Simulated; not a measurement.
**S_i (4-fold void) in MgSc2S4 (Fd-3m), charge +1**

Wanted: the geometry of S_i (4-fold void) at charge +1 in MgSc2S4 (Fd-3m), and the states that it brings. We take a cell of 56 host atoms with 1 S put in.

Calculated with an electronic-structure code; plane-wave PAW DFT, PBEsol; relaxation and single points of a defect supercell at fixed charge in a uniform background.

## Step 1: Starting point

The cell holds 57 atoms: 8 Mg, 16 Sc and 33 S. Cell: a = 10.581 Å, b = 10.581 Å, c = 10.581 Å, α = 90.0°, β = 90.0°, γ = 90.0°. It derives from MgSc2S4 (space group Fd-3m). Nearest the centre at fractional (0.162, 0.125, 0.088): S57 at 0.00 Å, Mg1 at 2.36 Å, Mg5 at 2.36 Å, S25 at 2.36 Å, S49 at 2.36 Å, S53 at 2.79 Å, S46 at 2.79 Å, S37 at 3.16 Å. The cell carries charge +1.

The host's dielectric constants go in as inputs: 6.61 for the electrons alone, 15.67 with the ions, from a response run on this crystal (DFPT, PBEsol) at that run's own cell.

The cell's shortest repeat is 10.6 Å.

The total moment is held at 1 μB.

## Step 2: Relaxation, PBEsol

Each atom starts 0.05 Å or so off its site in a random direction: a symmetric start keeps its symmetry, and would miss off-centre moves and Jahn–Teller distortions. Forces are taken at one point at (¼, ¼, ¼). The cell holds 1 electron fewer than the neutral one, with a uniform background that keeps it neutral on the whole. The electron count is odd, so at least one spin is unpaired; this run locks the moment at 1 μB.

Input file qp1_M1.relax/input.yaml:

```yaml
crystal:
  lattice:
    - [10.58071308, 0.0, 0.0]
    - [0.0, 10.58071308, 0.0]
    - [0.0, 0.0, 10.58071308]
  atoms:
    - { symbol: Mg, position: [0.0, 0.0, 0.0] }
    - { symbol: Mg, position: [0.0, 0.5, 0.5] }
    - { symbol: Mg, position: [0.5, 0.0, 0.5] }
    - { symbol: Mg, position: [0.5, 0.5, 0.0] }
    - { symbol: Mg, position: [0.25, 0.25, 0.25] }
    - { symbol: Mg, position: [0.25, 0.75, 0.75] }
    - { symbol: Mg, position: [0.75, 0.25, 0.75] }
    - { symbol: Mg, position: [0.75, 0.75, 0.25] }
    - { symbol: Sc, position: [0.125, 0.125, 0.625] }
    - { symbol: Sc, position: [0.125, 0.625, 0.125] }
    - { symbol: Sc, position: [0.625, 0.125, 0.125] }
    - { symbol: Sc, position: [0.625, 0.625, 0.625] }
    - { symbol: Sc, position: [0.375, 0.375, 0.625] }
    - { symbol: Sc, position: [0.375, 0.875, 0.125] }
    - { symbol: Sc, position: [0.875, 0.375, 0.125] }
    - { symbol: Sc, position: [0.875, 0.875, 0.625] }
    - { symbol: Sc, position: [0.375, 0.125, 0.875] }
    - { symbol: Sc, position: [0.375, 0.625, 0.375] }
    - { symbol: Sc, position: [0.875, 0.125, 0.375] }
    - { symbol: Sc, position: [0.875, 0.625, 0.875] }
    - { symbol: Sc, position: [0.125, 0.375, 0.875] }
    - { symbol: Sc, position: [0.125, 0.875, 0.375] }
    - { symbol: Sc, position: [0.625, 0.375, 0.375] }
    - { symbol: Sc, position: [0.625, 0.875, 0.875] }
    - { symbol: S, position: [0.38308278, 0.11691722, 0.11691722] }
    - { symbol: S, position: [0.38308278, 0.61691722, 0.61691722] }
    - { symbol: S, position: [0.88308278, 0.11691722, 0.61691722] }
    - { symbol: S, position: [0.88308278, 0.61691722, 0.11691722] }
    - { symbol: S, position: [0.36691722, 0.36691722, 0.86691722] }
    - { symbol: S, position: [0.36691722, 0.86691722, 0.36691722] }
    - { symbol: S, position: [0.86691722, 0.36691722, 0.36691722] }
    - { symbol: S, position: [0.86691722, 0.86691722, 0.86691722] }
    - { symbol: S, position: [0.36691722, 0.13308278, 0.63308278] }
    - { symbol: S, position: [0.36691722, 0.63308278, 0.13308278] }
    - { symbol: S, position: [0.86691722, 0.13308278, 0.13308278] }
    - { symbol: S, position: [0.86691722, 0.63308278, 0.63308278] }
    - { symbol: S, position: [0.11691722, 0.11691722, 0.38308278] }
    - { symbol: S, position: [0.11691722, 0.61691722, 0.88308278] }
    - { symbol: S, position: [0.61691722, 0.11691722, 0.88308278] }
    - { symbol: S, position: [0.61691722, 0.61691722, 0.38308278] }
    - { symbol: S, position: [0.38308278, 0.38308278, 0.38308278] }
    - { symbol: S, position: [0.38308278, 0.88308278, 0.88308278] }
    - { symbol: S, position: [0.88308278, 0.38308278, 0.88308278] }
    - { symbol: S, position: [0.88308278, 0.88308278, 0.38308278] }
    - { symbol: S, position: [0.13308278, 0.36691722, 0.63308278] }
    - { symbol: S, position: [0.13308278, 0.86691722, 0.13308278] }
    - { symbol: S, position: [0.63308278, 0.36691722, 0.13308278] }
    - { symbol: S, position: [0.63308278, 0.86691722, 0.63308278] }
    - { symbol: S, position: [0.13308278, 0.13308278, 0.86691722] }
    - { symbol: S, position: [0.13308278, 0.63308278, 0.36691722] }
    - { symbol: S, position: [0.63308278, 0.13308278, 0.36691722] }
    - { symbol: S, position: [0.63308278, 0.63308278, 0.86691722] }
    - { symbol: S, position: [0.11691722, 0.38308278, 0.11691722] }
    - { symbol: S, position: [0.11691722, 0.88308278, 0.61691722] }
    - { symbol: S, position: [0.61691722, 0.38308278, 0.61691722] }
    - { symbol: S, position: [0.61691722, 0.88308278, 0.11691722] }
    - { symbol: S, position: [0.161988, 0.125, 0.088012] }
  host:
    repeats: [1, 1, 1]
    atoms:
      - { symbol: Mg, position: [0.0, 0.0, 0.0] }
      - { symbol: Mg, position: [0.0, 0.5, 0.5] }
      # ... 54 more atoms of the perfect host
total_charge: 1
basis:
  ecutwfc: 420
  xc_grid: 2
hamiltonian:
  xc: pbesol
kpoints:
  mp_grid: { grid: [1, 1, 1], shift: [0.25, 0.25, 0.25] }
magnetization:
  spin_polarized: true
  initial_magnetization: 1
  spin_locking: { lock_magnetization: hard }
scf:
  occupations: { method: fixed }
  max_iter: 60
output:
  forces: true
  charged_corrections:
    epsilon: 6.61
    static_epsilon: 15.67
    defect_position: [0.161988, 0.125, 0.088012]
relax:
  f_tol: 0.02
  max_steps: 80
  random_displacement: { amplitude: 0.05, seed: 8786 }
checkpoint:
  write: "../qp1_M1.relax.run"
  compress: false
  write_wavefunctions: true
  write_every: 100000
```

The run is started by

```
$ dft run input.yaml --threads 4 --pin off --max-ram 14131MiB --backend cpu --events-out ev --progress --plain --runs-dir out
```

Numbers of over 12 decimals in the logs are rounded to 6 here.

Log:

```text
[... repeated set-up lines and file paths are left out, and long positions are rounded to six places ...]
Engine: dft, aarch64-unknown-linux-gnu
Pseudopotentials: kind: paw
Pseudopotential: Mg, paw, valence charge 10, recommended cutoff 420 eV (normal), Mg.paw
Pseudopotential: Sc, paw, valence charge 11, recommended cutoff 420 eV (normal), Sc.paw
Pseudopotential: S, paw, valence charge 6, recommended cutoff 420 eV (normal), S.paw
Functional definition: PBEsol
  exchange = pbesol_x
  correlation = pbesol_c
Crystal: 57 atoms, lattice volume = 1184.527 Å³
Basis set: ecut = 420 eV, 23031 PW (Γ), exchange–correlation on 144×144×144 points (8 copies of the dense FFT grid, shifted against one another)
Bands: 284, of which v1, the nominal top of the filled ones, is band 227 counted from 1 (226 counted from 0)
Symmetry: 1 space group operations
k-points: 1
Non-local potential: Mg, projectors of the file, l = 0: 3, l = 1: 2, l = 2: 1
Non-local potential: Sc, projectors of the file, l = 0: 3, l = 1: 2, l = 2: 3, l = 3: 1
Non-local potential: S, projectors of the file, l = 0: 2, l = 1: 2, l = 2: 2
PAW form: soft (Blöchl's): semilocal exchange-correlation on the pseudo side does not see the compensation charge
PAW frozen core: Mg, regenerated for the run's functional, and the local potential with it (the file was generated under x = pbe(κ = 0.804, μ = 0.219515), c = pbe(β = 0.066725))
PAW frozen core: Sc, regenerated for the run's functional, and the local potential with it (the file was generated under x = pbe(κ = 0.804, μ = 0.219515), c = pbe(β = 0.066725))
PAW frozen core: S, regenerated for the run's functional, and the local potential with it (the file was generated under x = pbe(κ = 0.804, μ = 0.219515), c = pbe(β = 0.066725))
PAW one-centre angular grid: Mg, 110 points (default); XC on 64 Gauss nodes
PAW one-centre angular grid: Sc, 590 points (default); XC on 64 Gauss nodes
PAW one-centre angular grid: S, 110 points (default); XC on 64 Gauss nodes
Initial density: superposition of atomic densities (chi_scale 0.1, normalization cell, long waves kept (reshape's long-wave potential 0.14 eV rms))
Starting moments: Σ|m| = 1 μB on 57 of 57 sites
Initial wavefunctions: pseudopotential atomic-orbital guess
Functional: x = pbesol(κ = 0.804, μ = 0.123457), c = pbesol(β = 0.046)
SCF iter   1: F=—  HF=-78397.182499 eV  |F-HF|=—  |Δ(HF+E_count)|=         —  Δρ=2.44e-2 (↑2.44e-2 ↓2.43e-2)  dr2=9.24e1  dr2_m=1.62e-2  M=1.000 μB ∫|m|=1.004 μB  β_m=0.30  ethr=3.10e-3  ⟨swp⟩=4.0  Hψ=1728  notcnv=0  defer=104
preconditioner: auto → Resta (q_TF=auto, 2.324 Å⁻¹)  ε∞=7.3  [insulator: Δε(μ)=0.021 eV  Ē_g=6.969 eV  n_scr=250 (ndim 8)  ℏωp=17.4 eV  f_vac=0.000  ε∞_Penn≈7.3]
spin=Collinear: Resta preconditioning applied to the charge; magnetization (m = ρ↑ − ρ↓) channel mixes plain (no charge-response kernel on spin).
SCF iter   2: F=—  HF=-78387.548246 eV  |F-HF|=—  |Δ(HF+E_count)|=    9.63e0  Δρ=1.40e-2 (↑1.34e-2 ↓1.40e-2)  dr2=1.68e1  dr2_m=8.46e-2  M=1.000 μB ∫|m|=1.017 μB  β_m=0.38  ethr=3.10e-3  ⟨swp⟩=4.0  Hψ=904  notcnv=0  defer=100
SCF iter   3: F=—  HF=-78385.013534 eV  |F-HF|=—  |Δ(HF+E_count)|=    2.53e0  Δρ=7.72e-3 (↑7.48e-3 ↓7.72e-3)  dr2=4.84e0  dr2_m=2.94e-2  M=1.000 μB ∫|m|=1.030 μB  β_m=0.55  ethr=3.10e-3  ⟨swp⟩=4.0  Hψ=876  notcnv=0  defer=109
SCF iter   4: F=—  HF=-78384.226316 eV  |F-HF|=—  |Δ(HF+E_count)|=   7.87e-1  Δρ=1.97e-3 (↑1.97e-3 ↓1.95e-3)  dr2=2.65e-1  dr2_m=5.38e-4  M=1.000 μB ∫|m|=1.078 μB  β_m=0.67  ethr=1.07e-3  ⟨swp⟩=3.0  Hψ=739  notcnv=0  defer=111
SCF iter   5: F=—  HF=-78384.247855 eV  |F-HF|=—  |Δ(HF+E_count)|=   2.15e-2  Δρ=8.68e-4 (↑8.68e-4 ↓7.98e-4)  dr2=5.01e-2  dr2_m=3.51e-4  M=1.000 μB ∫|m|=1.090 μB  β_m=0.76  ethr=5.85e-5  ⟨swp⟩=4.0  Hψ=1032  notcnv=0  defer=111
SCF iter   6: F=—  HF=-78384.267087 eV  |F-HF|=—  |Δ(HF+E_count)|=   1.92e-2  Δρ=3.15e-4 (↑3.15e-4 ↓3.05e-4)  dr2=6.46e-3  dr2_m=3.07e-5  M=1.000 μB ∫|m|=1.095 μB  β_m=0.84  ethr=1.11e-5  ⟨swp⟩=3.0  Hψ=904  notcnv=0  defer=111
SCF iter   7: F=—  HF=-78384.273800 eV  |F-HF|=—  |Δ(HF+E_count)|=   6.71e-3  Δρ=1.38e-4 (↑1.28e-4 ↓1.38e-4)  dr2=1.41e-3  dr2_m=6.82e-6  M=1.000 μB ∫|m|=1.097 μB  β_m=0.85  ethr=1.43e-6  ⟨swp⟩=2.0  Hψ=997  notcnv=0  defer=111
SCF iter   8: F=—  HF=-78384.274676 eV  |F-HF|=—  |Δ(HF+E_count)|=   8.75e-4  Δρ=4.79e-5 (↑4.79e-5 ↓3.81e-5)  dr2=1.09e-4  dr2_m=1.90e-6  M=1.000 μB ∫|m|=1.098 μB  β_m=0.92  ethr=3.11e-7  ⟨swp⟩=2.0  Hψ=747  notcnv=0  defer=111
SCF iter   9: F=—  HF=-78384.274782 eV  |F-HF|=—  |Δ(HF+E_count)|=   1.06e-4  Δρ=1.59e-5 (↑1.52e-5 ↓1.59e-5)  dr2=1.54e-5  dr2_m=4.82e-7  M=1.000 μB ∫|m|=1.100 μB  β_m=0.91  ethr=2.41e-8  ⟨swp⟩=2.0  Hψ=879  notcnv=0  defer=111
SCF iter  10: F=—  HF=-78384.274789 eV  |F-HF|=—  |Δ(HF+E_count)|=   7.14e-6  Δρ=7.54e-6 (↑6.46e-6 ↓7.54e-6)  dr2=1.93e-6  dr2_m=2.26e-7  M=1.000 μB ∫|m|=1.100 μB  β_m=0.91  ethr=2.21e-9  ⟨swp⟩=4.0  Hψ=1701  notcnv=0
SCF iter  11: F=—  HF=-78384.274790 eV  |F-HF|=—  |Δ(HF+E_count)|=   7.10e-7  Δρ=3.56e-6 (↑3.25e-6 ↓3.56e-6)  dr2=1.48e-7  dr2_m=1.03e-7  M=1.000 μB ∫|m|=1.101 μB  β_m=0.95  ethr=4.25e-10  ⟨swp⟩=3.0  Hψ=1335  notcnv=0
SCF iter  12: F=—  HF=-78384.274790 eV  |F-HF|=—  |Δ(HF+E_count)|=   2.85e-7  Δρ=2.54e-6 (↑2.54e-6 ↓1.80e-6)  dr2=5.22e-8  dr2_m=4.71e-8  M=1.000 μB ∫|m|=1.101 μB  β_m=0.98  ethr=3.26e-11  ⟨swp⟩=3.0  Hψ=1290  notcnv=0
SCF iter  13: F=-78384.274790 eV  HF=-78384.274790 eV  |F-HF|=1.30e-8  |Δ(HF+E_count)|=   1.26e-7  Δρ=1.60e-6 (↑8.89e-7 ↓1.60e-6)  dr2=3.59e-8  dr2_m=1.39e-8  M=1.000 μB ∫|m|=1.102 μB  ethr=1.15e-11  ⟨swp⟩=3.0  Hψ=1284  notcnv=0
SCF 1 converged in 13 iterations: F = -78384.274790 eV  dr2 = 3.59e-8
  greatest PAW one-centre occupation: 1.000 electrons in one spin orbital (limit 2), on the Mg atom at site 0 (counted from 0), in its partial waves of l = 0
relax step   1: F+E_penalty+E_count = -78384.27479003 eV  Δ(F+E_penalty+E_count) = +0.000e0 eV  max|allowed force component| = 1.465e0 eV/Å  Δτ_max = 0.0000 Å  (13 SCF iters, dr2 threshold 1.00e-5 eV, accepted)
[... the SCF cycles and remarks between the steps are left out from here to the last step ...]
relax step   2: F+E_penalty+E_count = -78385.51542180 eV  Δ(F+E_penalty+E_count) = -1.241e0 eV  max|allowed force component| = 1.746e0 eV/Å  Δτ_max = 0.1772 Å  (6 SCF iters, dr2 threshold 1.00e-4 eV, accepted)
relax step   3: F+E_penalty+E_count = -78386.02804258 eV  Δ(F+E_penalty+E_count) = -5.126e-1 eV  max|allowed force component| = 1.489e0 eV/Å  Δτ_max = 0.2000 Å  (5 SCF iters, dr2 threshold 1.00e-4 eV, accepted)
[...]
relax step   7: F+E_penalty+E_count = -78386.85892188 eV  Δ(F+E_penalty+E_count) = -1.008e-1 eV  max|allowed force component| = 6.877e-1 eV/Å  Δτ_max = 0.1964 Å  (6 SCF iters, dr2 threshold 1.00e-4 eV, accepted)
relax step   8: F+E_penalty+E_count = -78386.99224709 eV  Δ(F+E_penalty+E_count) = -1.333e-1 eV  max|allowed force component| = 6.381e-1 eV/Å  Δτ_max = 0.1907 Å  (5 SCF iters, dr2 threshold 1.00e-4 eV, accepted)
relax step   9: F+E_penalty+E_count = -78387.11035048 eV  Δ(F+E_penalty+E_count) = -1.181e-1 eV  max|allowed force component| = 4.486e-1 eV/Å  Δτ_max = 0.1952 Å  (5 SCF iters, dr2 threshold 1.00e-4 eV, accepted)
relax step  10: F+E_penalty+E_count = -78387.19782244 eV  Δ(F+E_penalty+E_count) = -8.747e-2 eV  max|allowed force component| = 9.573e-2 eV/Å  Δτ_max = 0.2000 Å  (6 SCF iters, dr2 threshold 9.95e-5 eV, accepted)
relax step  11: F+E_penalty+E_count = -78387.20501533 eV  Δ(F+E_penalty+E_count) = -7.193e-3 eV  max|allowed force component| = 1.262e-1 eV/Å  Δτ_max = 0.0611 Å  (7 SCF iters, dr2 threshold 5.73e-7 eV, accepted)
relax step  12: F+E_penalty+E_count = -78387.20739726 eV  Δ(F+E_penalty+E_count) = -2.382e-3 eV  max|allowed force component| = 4.568e-2 eV/Å  Δτ_max = 0.0261 Å  (6 SCF iters, dr2 threshold 9.96e-7 eV, accepted)
relax step  13: F+E_penalty+E_count = -78387.20865985 eV  Δ(F+E_penalty+E_count) = -1.263e-3 eV  max|allowed force component| = 2.301e-2 eV/Å  Δτ_max = 0.0156 Å  (7 SCF iters, accepted)
SCF iter   1: F=—  HF=-78387.208324 eV  |F-HF|=—  |Δ(HF+E_count)|=         —  Δρ=1.62e-4 (↑1.35e-4 ↓1.62e-4)  dr2=1.12e-3  dr2_m=3.90e-5  M=1.000 μB ∫|m|=1.084 μB  β_m=0.30  ethr=2.65e-6  ⟨swp⟩=5.0  Hψ=1043  notcnv=0  defer=111
SCF iter   2: F=—  HF=-78387.208234 eV  |F-HF|=—  |Δ(HF+E_count)|=   8.98e-5  Δρ=1.08e-4 (↑9.84e-5 ↓1.08e-4)  dr2=3.95e-4  dr2_m=1.91e-5  M=1.000 μB ∫|m|=1.084 μB  β_m=0.54  ethr=2.48e-7  ⟨swp⟩=2.0  Hψ=708  notcnv=0  defer=109
SCF iter   3: F=—  HF=-78387.208191 eV  |F-HF|=—  |Δ(HF+E_count)|=   4.25e-5  Δρ=2.74e-5 (↑2.72e-5 ↓2.74e-5)  dr2=1.97e-5  dr2_m=1.63e-6  M=1.000 μB ∫|m|=1.084 μB  β_m=0.68  ethr=8.73e-8  ⟨swp⟩=2.0  Hψ=871  notcnv=0  defer=102
SCF iter   4: F=—  HF=-78387.209096 eV  |F-HF|=—  |Δ(HF+E_count)|=   9.05e-4  Δρ=5.04e-6 (↑4.21e-6 ↓5.04e-6)  dr2=9.80e-7  dr2_m=4.57e-8  M=1.000 μB ∫|m|=1.084 μB  β_m=0.83  ethr=4.34e-9  ⟨swp⟩=2.0  Hψ=871  notcnv=0  defer=102
SCF iter   5: F=—  HF=-78387.209096 eV  |F-HF|=—  |Δ(HF+E_count)|=   2.12e-7  Δρ=1.39e-6 (↑1.27e-6 ↓1.39e-6)  dr2=1.13e-7  dr2_m=1.68e-9  M=1.000 μB ∫|m|=1.084 μB  β_m=0.86  ethr=2.21e-11  ⟨swp⟩=4.0  Hψ=1839  notcnv=0
SCF iter   6: F=-78387.209096 eV  HF=-78387.209096 eV  |F-HF|=6.56e-9  |Δ(HF+E_count)|=   2.02e-8  Δρ=5.00e-7 (↑5.00e-7 ↓4.97e-7)  dr2=2.03e-8  dr2_m=1.08e-10  M=1.000 μB ∫|m|=1.084 μB  ethr=2.21e-11  ⟨swp⟩=3.0  Hψ=1434  notcnv=0
SCF 14 converged in 6 iterations: F = -78387.209096 eV  dr2 = 2.03e-8
relax step  14: F+E_penalty+E_count = -78387.20909620 eV  Δ(F+E_penalty+E_count) = -4.364e-4 eV  max|allowed force component| = 9.549e-3 eV/Å  Δτ_max = 0.0120 Å  (6 SCF iters, accepted)
NSCF: frozen V_eff on 1 k-points
the band table was solved once a step of the walk had ended and its energy, with any forces and stress, was formed, with the checks that follow a solve (2413 applications of the Hamiltonian). They found nothing against the state; [...]
SCF converged after 6 iterations
Stability checked in part: among states of this total moment the steps that led to this state did not find it unstable. No probe was made; neither looks for a lower state of another moment (fixed_total_moment; see scf.lower_state_search)
Magnetization: 1.0000 μB (227.0000 up, 226.0000 down)
Absolute magnetization: 1.0858 μB (∫|ρ↑−ρ↓|, with the PAW one-centre terms)
Spin contamination: 0.0017 ħ² per cell (⟨S²⟩ above its minimum at these occupations)
Per-site moments (μB) at R_I (Å): [(-0.00036195, 0.984449), (0.000721741, 1.002168), (4.9903348221370975e-5, 1.005205), [... 54 left out ...]
Free energy (F): -78387.209096 eV
Harris-Foulkes:  -78387.209096 eV  (|F-HF|=6.56e-9)
Internal energy: -78387.209096 eV  (E = F + TS)
E sigma→0 (E₀):  -78387.209096 eV
Fermi energy:    6.087494 (↑ 6.087494, ↓ 5.971337) eV
--- Per-component energies (eV) ---
  E_band       = -5748.520652
  E_kinetic    = 8344.711344
  E_local      = -33295.269282  (includes V_loc(G=0)·N_el)
  E_nonlocal   = 3003.234585
  E_hartree    = 11843.875265
  E_xc         = -5087.978186
  E_vxc        = -5281.121427  (∫ρ·V_xc dr)
  E_paw        = -36424.737633  (= ΣΔE_a)
  E_vpaw       = -2207.823761  (= ΣTr[D̂ρ^β])
  E_aug_tail   = 0.000194  (compensation charges beyond the density's cutoff)
  E_ewald      = -26775.625009
  E_core_change = 4.579626  (= ΣΔE_core)
  E_smearing   = -0.000000  (= −TS)
  E_closure    = 0.000000  (closes the sum)
  E_deformation_potential = 13.696681  (in the stress; not in F)
  Σ components = -78387.209096   (vs F -78387.209096, Δ=0.00e0)
--- Forces (eV/Å), atoms counted from 1 ---
  atom   1  Mg     0.00365256     0.00438930    -0.00300739
  atom   2  Mg    -0.00052133     0.00064011     0.00019614
  [... 2 atoms left out ...]
  atom   5  Mg     0.00014997    -0.00196497     0.00385086
  [... 11 atoms left out ...]
  atom  17  Sc    -0.00066167     0.00023199    -0.00001955
  [... 7 atoms left out ...]
  atom  25  S      0.00589384    -0.00242037     0.00153176
  [... 9 atoms left out ...]
  atom  35  S     -0.00204915    -0.00094469     0.00100474
  [... 1 atom left out ...]
  atom  37  S      0.00126298     0.00211323    -0.00317686
  [... 8 atoms left out ...]
  atom  46  S     -0.00160401     0.00256528    -0.00199858
  [... 2 atoms left out ...]
  atom  49  S     -0.00954966    -0.00730104     0.00743418
  [... 3 atoms left out ...]
  atom  53  S     -0.00238332     0.00432535     0.00440041
  [... 3 atoms left out ...]
  atom  57  S      0.00021949    -0.00420985    -0.00631758
  max |Σ_I F_I| component: 3.56e-5 eV/Å
--- Charged-cell corrections in eV (Makov–Payne, q = +1.000 e, ε = 15.670) ---
  F (periodic)     = -78387.209096  (uncorrected; the corrections below are reported, never added to it)
  E_corr1          = +0.123209  (monopole, q²α_M/2εL)
  F Makov-Payne    = -78387.085887  (F + E_corr1; no measured alignment; for a localised charge, not one spread in a band: unchecked)
  no potential alignment in this run, which stands beside a crystal: run the host's input off dft write-host-input, and read the two finished runs by dft place-levels (neither reads a slab, a wire or a sheet, whose cell leaves a vacuum)
--- Band table (eV) ---
  k-point 0 ↑: bands = ["-68.3753", "-68.2674", "-68.2624", "-68.2599", [... 276 left out ...] "10.2524", "10.2885", "10.3001", "10.3425"]
  k-point 0 ↓: bands = ["-68.3757", "-68.2675", "-68.2625", "-68.2599", [... 276 left out ...] "10.2599", "10.2946", "10.3040", "10.3474"]
--- Relaxed structure (14 steps of the walk, 14 accepted, 0 SCFs on fresh bases) ---
  F+E_penalty+E_count = -78387.20909620 eV   max|allowed force component| = 9.549e-3 eV/Å
  atoms:
    - { symbol: Mg, position: [-0.017038, -0.018039, 0.021217] }
    - { symbol: Mg, position: [0.000209, 0.499391, 0.502879] }
    [... 2 atoms left out ...]
    - { symbol: Mg, position: [0.253520, 0.251271, 0.251235] }
    [... 11 atoms left out ...]
    - { symbol: Sc, position: [0.398733, 0.128186, 0.879365] }
    [... 7 atoms left out ...]
    - { symbol: S, position: [0.392657, 0.116828, 0.123941] }
    [... 9 atoms left out ...]
    - { symbol: S, position: [0.868848, 0.138942, 0.136154] }
    [... 1 atom left out ...]
    - { symbol: S, position: [0.115258, 0.113449, 0.373233] }
    [... 8 atoms left out ...]
    - { symbol: S, position: [0.139024, 0.863341, 0.136649] }
    [... 2 atoms left out ...]
    - { symbol: S, position: [0.035212, 0.134633, 0.834328] }
    [... 3 atoms left out ...]
    - { symbol: S, position: [0.116412, 0.385012, 0.122283] }
    [... 3 atoms left out ...]
    - { symbol: S, position: [0.171600, 0.136780, -0.026845] }
```

It took 5.5 min on 4 threads of Arm Neoverse V2, shared host; peak memory 3.5 GiB; 22 min of CPU time.

Relaxation path:

```csv
step,energy less that of the first step (eV),largest force component (eV/Å)
1,0.0000,1.4645
2,-1.2406,1.7461
3,-1.7533,1.4888
4,-2.1218,0.6448
5,-2.3502,0.5323
6,-2.4833,0.4113
7,-2.5841,0.6877
8,-2.7175,0.6381
9,-2.8356,0.4486
10,-2.9230,0.0957
11,-2.9302,0.1262
12,-2.9326,0.0457
13,-2.9339,0.0230
14,-2.9343,0.0095
```

The atoms that moved most (Å, from the sites as typed, ahead of the random displacement, the mean shift of all atoms taken out):

```csv
atom,dx,dy,dz,length
S57,0.103,0.129,-1.218,1.229
S49,-1.034,0.021,-0.348,1.091
Mg1,-0.179,-0.186,0.222,0.340
Sc17,0.253,0.038,0.043,0.259
Sc9,0.007,0.032,-0.201,0.203
S39,0.154,-0.027,0.064,0.169
S25,0.103,0.004,0.072,0.125
S37,-0.016,-0.032,-0.107,0.113
```

The largest force component ends at 0.0095 eV/Å, within the tolerance of 0.02 eV/Å. The energy fell by 2.93 eV, counted from the randomly displaced start.

Neighbours of S57 at the end:

```csv
atom,distance (Å)
S49,2.059
Sc17,2.602
Mg1,2.632
Sc21,2.773
S25,2.839
S53,3.119
Mg5,3.298
S29,3.385
S46,3.388
```

Among the atoms that came to bonding distance: S49–S57 2.06 Å (from 2.36).

(Part 1 of 2 ends here.)

[Logs are printed without paths, hosts, clocks, repeated set-up lines and the standing remarks that a program may print on its own settings, such as how far it seeks lower states.]

[Hosts, paths, dates, database ids (printed as entryN), source tags and the programs' standing remarks are cut or masked in the printed files.]

[A defect's name tells the site on which it was built; relaxed atoms can leave that site.]

[For some hosts the program warned that the k-mesh of the response run may be too coarse for force constants and the static dielectric constant; such warnings are not shown here.]
